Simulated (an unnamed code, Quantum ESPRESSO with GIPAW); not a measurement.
# From a shielding tensor to span, skew and asymmetry: 1H in LiH2N

A GIPAW calculation (PBEsol, plane-wave PAW, Quantum ESPRESSO with GIPAW in a patched development version; no macroscopic shape term) gives this shielding tensor, in ppm and Cartesian axes, for one H site of LiH2N (atom 7; bound to N; site symmetry 1):

```
     21.395       -1.976        0.787
     -2.935       32.712       -1.638
      0.855       -1.132       22.411
```

The cell is the Cc form of a database entry, atoms relaxed, static and at 0 K.

Reference lines, from the same functional and files: 1H: δ = (29.71 − σ) / 1.204, zero at TMS, fitted to 11 measured values, from Ca(BH4)2, Ca(OH)2, CsH2PO4, LiBH4, LiH, MgH2, NaH, NaOH and NH4H2PO4, with a scatter of 0.61 ppm r.m.s., with σ taken with the shape term of a sphere (6.6 ppm here). Kinds of site that fitted badly were split off after the misses were seen, so the scatter is that of the points kept.

**Task.** Find the isotropic shielding, the principal values, span and skew, and the reduced anisotropy and asymmetry, and turn them into shifts.

1. The isotropic value is a third of the trace: (21.395 + 32.712 + 22.411) / 3 = 25.51 ppm.

2. Line positions depend to first order on the symmetric part alone, (σ + σᵀ)/2. The antisymmetric part, at most 0.48 ppm here, drops out. Less the isotropic value, the symmetric part is

```
     -4.111       -2.456        0.821
     -2.456        7.206       -1.385
      0.821       -1.385       -3.095
```

3. For this traceless matrix D, let p = tr(D²)/6 = 15.94 and q = det(D)/2 = 59.48. With φ = arccos(q / p^(3/2)) / 3 = 6.95°, the eigenvalues are 2√p cos(φ + 120°·m): 7.93, -3.13 and -4.80. So σ11 = 20.71, σ22 = 22.38 and σ33 = 33.43 ppm.

4. Span Ω = σ33 − σ11 = 12.73 ppm. Skew κ = 3(σ_iso − σ22)/Ω = 0.74.

5. In the Haeberlen order, zz is the value farthest from σ_iso (33.43), yy the nearest (22.38). The reduced anisotropy is σ_zz − σ_iso = 7.93 ppm and η = (σ_yy − σ_xx)/(σ_zz − σ_iso) = 0.21.

6. On the shift scale δ = (29.71 − σ − 6.62) / 1.204: δ_iso = -2.01 ppm, δ11 = 1.98, δ22 = 0.59, δ33 = -8.59 ppm. From the shielding alone, a static powder pattern of a rigid site has its edges at δ11 and δ33 and its peak at δ22; dipolar couplings among these abundant spins would blur it. The line's scatter, 0.61 ppm, is the least error to expect on δ_iso. The slope was fitted to isotropic values, so its use on principal values is an assumption. The sphere's term is a rough estimate taken as isotropic; its anisotropy can move the principal values by a few ppm, most in hexagonal and trigonal cells, where this build's susceptibility is unreliable.

Wall times in the study that this comes from, which may hold more runs than are used here (PBEsol, LiH2N, 8 atoms, k-mesh 6×6×4, cutoff 55 Ry), all on 4 MPI ranks of Arm Neoverse V1, shared host:

| program | run | wall time |
| --- | --- | --- |
| Quantum ESPRESSO's pw.x | SCF | 17 s |
| Quantum ESPRESSO's gipaw.x | NMR shieldings | 4.6 min |

Each time is that of one step. Some steps read the files of earlier runs, which need not all be listed here.

[Banner, clock, file and message-heading lines were taken out of the pw.x and gipaw.x logs.]

[Logs are printed without paths, hosts, clocks, repeated set-up lines and the standing remarks that a program may print on its own settings, such as how far it seeks lower states.]

[Hosts, paths, dates, database ids (printed as entryN), source tags and the programs' standing remarks are cut or masked in the printed files.]

[This study's Quantum ESPRESSO runs used a patched development version (8.0dev).]
